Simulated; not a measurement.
# How well the gap of WO3 (P6/mmm) can be computed, part 2 of 2

Wanted: the gap of WO3 (P6/mmm) by functionals, hybrids and G0W0, carried to the basis limit, with what remains uncertain.

Density functionals, hybrids, G0W0, plane waves, PAW. Known limits of the many-body steps: not at the basis limit; no spin-orbit coupling; coarse k mesh.

So far. Step 5 (HSE06+SOC): The gap stands −0.04 eV against HSE06. Step 6 (G0W0, 6×6×6 mesh, 605 empty bands, screening to 130 eV …): The gap on the mesh goes from 0.52 eV to 1.32 eV, a correction of +0.80 eV. Between the two edge states, bare exchange in place of the xc potential would open the gap by 9.55 eV, and correlation takes back 8.76 eV.

## Step 7: G0W0, 6×6×6 mesh, 1242 empty bands, screening to 210 eV, hard PAW files

Level of this step: G0W0 on LDA, plane waves, PAW.

Bands and screening cutoff are moved together, since each hides the error of the other.

Input file input.yaml:

```yaml
crystal:
  lattice:
    - [7.298, 0.0, 0.0]
    - [-3.649, 6.3202533968, 0.0]
    - [0.0, 0.0, 3.899]
  atoms:
    - { symbol: W, position: [0.5, 0.0, 0.0] }
    - { symbol: W, position: [0.5, 0.5, 0.0] }
    - { symbol: W, position: [0.0, 0.5, 0.0] }
    - { symbol: O, position: [0.5, 0.0, 0.5] }
    - { symbol: O, position: [0.5, 0.5, 0.5] }
    - { symbol: O, position: [0.0, 0.5, 0.5] }
    - { symbol: O, position: [0.212, 0.424, 0.0] }
    - { symbol: O, position: [0.788, 0.212, 0.0] }
    - { symbol: O, position: [0.576, 0.788, 0.0] }
    - { symbol: O, position: [0.788, 0.576, 0.0] }
    - { symbol: O, position: [0.212, 0.788, 0.0] }
    - { symbol: O, position: [0.424, 0.212, 0.0] }
kpoints:
  mp_grid: { grid: [6, 6, 6] }
hamiltonian:
  xc: lda
  pseudopotentials: { kind: paw, source: dft }
scf:
  occupations: { method: fixed }
gw:
  n_empty_bands: 1242
  ecut_chi: 210.0
  qp_bands: [v4, c4]
  qp_kpoints: band_edges
  screening: { model: contour_deformation }
```

Run with:

```bash
$ dft run input.yaml --threads 16 --pin off --max-ram 82944MiB --backend cuda --events-out ev --progress --plain --runs-dir out --devices 1 --max-vram 78GiB
```

Numbers of over 12 decimals in the logs are rounded to 6 here.

Log:

```text
GPUs: using 1 of 1 available (devices: 1).
[...]
Crystal: 12 atoms, lattice volume = 179.842 Å³
Basis set: ecut = 930 eV, 11599 PW (Γ)
Bands: 83, of which v1, the nominal top of the filled ones, is band 69 counted from 1 (68 counted from 0)
Symmetry: 24 space group operations
[...]
k-points: 28 of 216
[...]
SCF iter   1: F=—  HF=-57878.243855 eV  |F-HF|=—  |Δ(HF+E_count)|=         —  Δρ=9.39e-2  dr2=1.30e1  ethr=3.10e-3  ⟨swp⟩=4.9  Hψ=8677  notcnv=0  defer=309
[...]
SCF iter   6: F=—  HF=-57874.982255 eV  |F-HF|=—  |Δ(HF+E_count)|=   3.39e-4  Δρ=1.31e-3  dr2=3.76e-3  ethr=9.61e-6  ⟨swp⟩=2.0  Hψ=3214  notcnv=0  defer=332
[...]
SCF iter   8: F=—  HF=-57874.984111 eV  |F-HF|=—  |Δ(HF+E_count)|=   6.86e-4  Δρ=1.16e-4  dr2=4.24e-5  ethr=3.72e-7  ⟨swp⟩=2.0  Hψ=3162  notcnv=0  defer=152
[...]
SCF iter  10: F=-57874.984248 eV  HF=-57874.984248 eV  |F-HF|=3.09e-7  |Δ(HF+E_count)|=   8.74e-6  Δρ=6.59e-6  dr2=8.81e-8  ethr=7.25e-11  ⟨swp⟩=11.2  Hψ=11216  notcnv=0
SCF 1 converged in 10 iterations: F = -57874.984248 eV  dr2 = 8.81e-8
[...]
G₀W₀ screening: q 1/28
[... further progress lines ...]
SCF converged after 10 iterations
[...]
18    73      9.1902   -17.1453    -4.7657   -22.4935  0.6953     9.7855     9.7727  root
    19    66      4.9113   -25.1384     4.4611   -20.3901  0.6608     4.6207     4.6241  root
    19    67      5.7041   -25.9112     4.4500   -21.1769  0.6708     5.4172     5.4199  root
    19    68      5.8791   -26.0878     4.4470   -21.3600  0.6722     5.5958     5.5983  root
    19    69      5.8936   -26.1118     4.4486   -21.3834  0.6719     5.6112     5.6137  root
    19    70      8.5561   -17.2249    -4.4056   -22.2504  0.7240     9.1869     9.1758  root
    19    71      8.9730   -17.1321    -4.7787   -22.5542  0.7165     9.6303     9.6165  root
    19    72      9.7689   -17.3128    -5.0838   -22.9836  0.6804    10.3682    10.3559  root
    19    73      9.8201   -17.3542    -5.1463   -23.0890  0.6790    10.4211    10.4086  root
    20    66      4.7393   -24.9933     4.5643   -20.1534  0.6499     4.4600     4.4636  root
    20    67      4.8673   -25.3652     4.3992   -20.6923  0.6576     4.5903     4.5937  root
    20    68      4.9922   -25.6227     4.3777   -20.9336  0.6727     4.6774     4.6808  root
    20    69      5.2078   -25.8328     4.3743   -21.1606  0.6728     4.9067     4.9098  root
    20    70      6.9350   -16.3153    -4.0131   -20.8786  0.7473     7.4917     7.4851  root
    20    71      7.7219   -16.7665    -4.0923   -21.4153  0.7306     8.2864     8.2784  root
    20    72      8.4790   -16.6908    -4.4508   -21.7543  0.7286     9.1021     9.0917  root
    20    73      8.5778   -16.9429    -4.4635   -21.9849  0.7126     9.1679     9.1563  root
    22    66      5.3246   -25.5696     4.4601   -20.8253  0.6654     5.0373     5.0404  root
    22    67      5.3532   -25.6317     4.4412   -20.9067  0.6669     5.0664     5.0693  root
    22    68      5.5542   -25.7675     4.4725   -21.0116  0.6678     5.2679     5.2708  root
    22    69      5.6378   -25.7899     4.4827   -21.0231  0.6683     5.3510     5.3538  root
    22    70      8.5124   -16.7586    -4.4892   -21.8650  0.7274     9.1404     9.1295  root
    22    71      9.1476   -17.0717    -4.7299   -22.3826  0.6966     9.7410     9.7286  root
    22    72      9.3803   -16.6882    -5.0159   -22.2947  0.6958     9.9849     9.9707  root
[...]
27    66      5.1217   -25.3901     4.4274   -20.6784  0.6646     4.8343     4.8374  root
    27    67      5.6516   -25.8376     4.4571   -21.0954  0.6696     5.3637     5.3665  root
    27    68      5.7412   -25.9629     4.4414   -21.2394  0.6711     5.4565     5.4592  root
    27    69      5.7412   -25.9629     4.4414   -21.2394  0.6711     5.4565     5.4592  root
    27    70      8.4361   -16.4589    -4.5562   -21.6361  0.7310     9.0676     9.0571  root
    27    71      9.9355   -16.9328    -5.2996   -22.8207  0.6802    10.5373    10.5237  root
    27    72      9.9355   -16.9328    -5.2996   -22.8207  0.6802    10.5373    10.5237  root
    27    73      9.9634   -16.9459    -5.4590   -23.0383  0.6877    10.6148    10.5969  root
```

The job ended after 15 min (1 × NVIDIA GB200 (shared by 2 runs) with 16 threads of Arm Neoverse V2, shared host; peak memory 17 GiB; 32 min of CPU time).

Numbers from this step:

- bands summed: 1311
- RPA ε∞ on this mesh (eigenvalues): 7.298, 7.298, 10.91
- plane waves in the screening matrix: 1275
- q-points in the mesh: 216
- G0W0 gap on the mesh: 1.374 eV
- k of the valence top: 0, 0, -0.5
- k of the conduction bottom: 0, 0, 0
- starting gap on the mesh: 0.5204 eV
- Z at the valence top: 0.6724
- Z at the conduction bottom: 0.7590
- least direct G0W0 gap on the computed points: 2.262 eV

Against the run with 6×6×6 mesh, 605 empty bands, screening to 130 eV, hard PAW files, the gap moves by +0.06 eV.

Limits: finite bands, cutoff and mesh; no spin-orbit coupling; coarse k mesh. v1 is the top filled band, c1 the lowest empty one. The levels before and after the correction (eV, zero at the valence-band top of each column):

|  | conduction bottom | valence top |
| --- | --- | --- |
| Kohn-Sham | 0.52 | 0.00 |
| G0W0 | 1.37 | 0.00 |

|  | level | occupation | energy (eV) |
| --- | --- | --- | --- |
| Kohn-Sham | Γ v3 | 2 | -0.931 |
| Kohn-Sham | Γ v2-v1 | 2 | -0.886 |
| Kohn-Sham | Γ c1 | 0 | 0.520 |
| Kohn-Sham | Γ c2-c3 | 0 | 0.641 |
| Kohn-Sham | (0 0 -0.5) v3 | 2 | -0.076 |
| Kohn-Sham | (0 0 -0.5) v2-v1 | 2 | 0.000 |
| Kohn-Sham | (0 0 -0.5) c1-c2 | 0 | 2.427 |
| Kohn-Sham | (0 0 -0.5) c3 | 0 | 3.746 |
| G0W0 | Γ v3 | 2 | -0.925 |
| G0W0 | Γ v2-v1 | 2 | -0.888 |
| G0W0 | Γ c1 | 0 | 1.374 |
| G0W0 | Γ c2-c3 | 0 | 1.505 |
| G0W0 | (0 0 -0.5) v3 | 2 | -0.082 |
| G0W0 | (0 0 -0.5) v2-v1 | 2 | 0.000 |
| G0W0 | (0 0 -0.5) c1-c2 | 0 | 3.348 |
| G0W0 | (0 0 -0.5) c3 | 0 | 4.611 |

How the two edges are built up, in eV (the quasiparticle level is the starting level plus Σx plus Σc less Vxc):

| run | edge | start | Σx | Σc | Vxc | Z | QP |
| --- | --- | --- | --- | --- | --- | --- | --- |
| 674 bands | valence top | 5.96 | -26.18 | 4.69 | -21.45 | 0.68 | 5.92 |
| 674 bands | conduction bottom | 6.48 | -15.60 | -4.07 | -20.43 | 0.76 | 7.24 |
| 1311 bands | valence top | 5.96 | -26.18 | 4.45 | -21.45 | 0.67 | 5.68 |
| 1311 bands | conduction bottom | 6.48 | -15.60 | -4.25 | -20.43 | 0.76 | 7.05 |

## Step 8: The ladder

Times are wall times on 1 × NVIDIA GB200 (shared by 2 runs) with 16 threads of Arm Neoverse V2, shared host, good to a factor of about two. G0W0 rows are gaps on the mesh, lowered by the amount that the mesh misses the start's edges, a rough step that assumes the same correction there.

| level | gap (eV) | least direct gap (eV) | time |
| --- | --- | --- | --- |
| LDA | 0.51 | 1.40 | 1.6 s |
| LDA+SOC | 0.47 | 1.33 | 2.1 s |
| HSE06 | 1.65 | 2.57 | 7.8 s |
| HSE06+SOC | 1.61 | 2.49 | 21 s |
| G0W0@LDA (605 empty bands, hard PAW) | 1.32 | - | 4 min |
| G0W0@LDA (1242 empty bands, hard PAW) | 1.37 | - | 15 min |

## Step 9: Adding up the best estimate

| term | eV | running total (eV) |
| --- | --- | --- |
| G0W0 on the mesh, top rung | 1.374 | 1.374 |
| to the limit, by a line in one over the bands through the two top rungs | +0.060 | 1.434 |
| spin-orbit change, from LDA | −0.048 | 1.387 |

## Step 10: Results

```yaml
lda_gap: 0.51 eV, indirect
hse06: 1.65 eV
g0w0_top_rung_on_the_mesh: 1.37 eV
best_estimate_g0w0_lda_with_spin_orbit_change: 1.39 eV
gw_settings_of_the_top_rung: 6×6×6 mesh, 1242 empty bands, screening to 210 eV, hard PAW files
known_limits: one-shot GW, static lattice; one k mesh, untested; coarse k mesh
```

The best estimate for G0W0@LDA is 1.39 eV, indirect by LDA+SOC, against 0.47 eV at the start (both with spin-orbit coupling). The limit rests on the two highest rungs, unchecked by another pair. Among the functionals HSE06 comes nearest: +0.22 eV from the estimate without its spin-orbit term (1.43 eV). All runs took 20 min, 97 % of it in G0W0. The 6×6×6 mesh is coarse for this cell (its supercell is 23 Å along the shortest edge). The RPA ε∞ on it, from the LDA start, is 7.30 and 10.91; such meshes misread the long-range screening, most where the gap is narrow.

[Paths, hosts, dates, memory and timing lines, banners, echoed tables and standing remarks are left out of the program output.]

[Logs are printed without paths, hosts, clocks, repeated set-up lines and the standing remarks that a program may print on its own settings, such as how far it seeks lower states.]

[Runs of the session that timed out or met a known fault of the program may be left out.]

[Cells called generated may have been cut or substituted from an entry of the Crystallography Open Database or the Materials Project.]

[Hosts, paths, dates, database ids (printed as entryN), source tags and the programs' standing remarks are cut or masked in the printed files.]
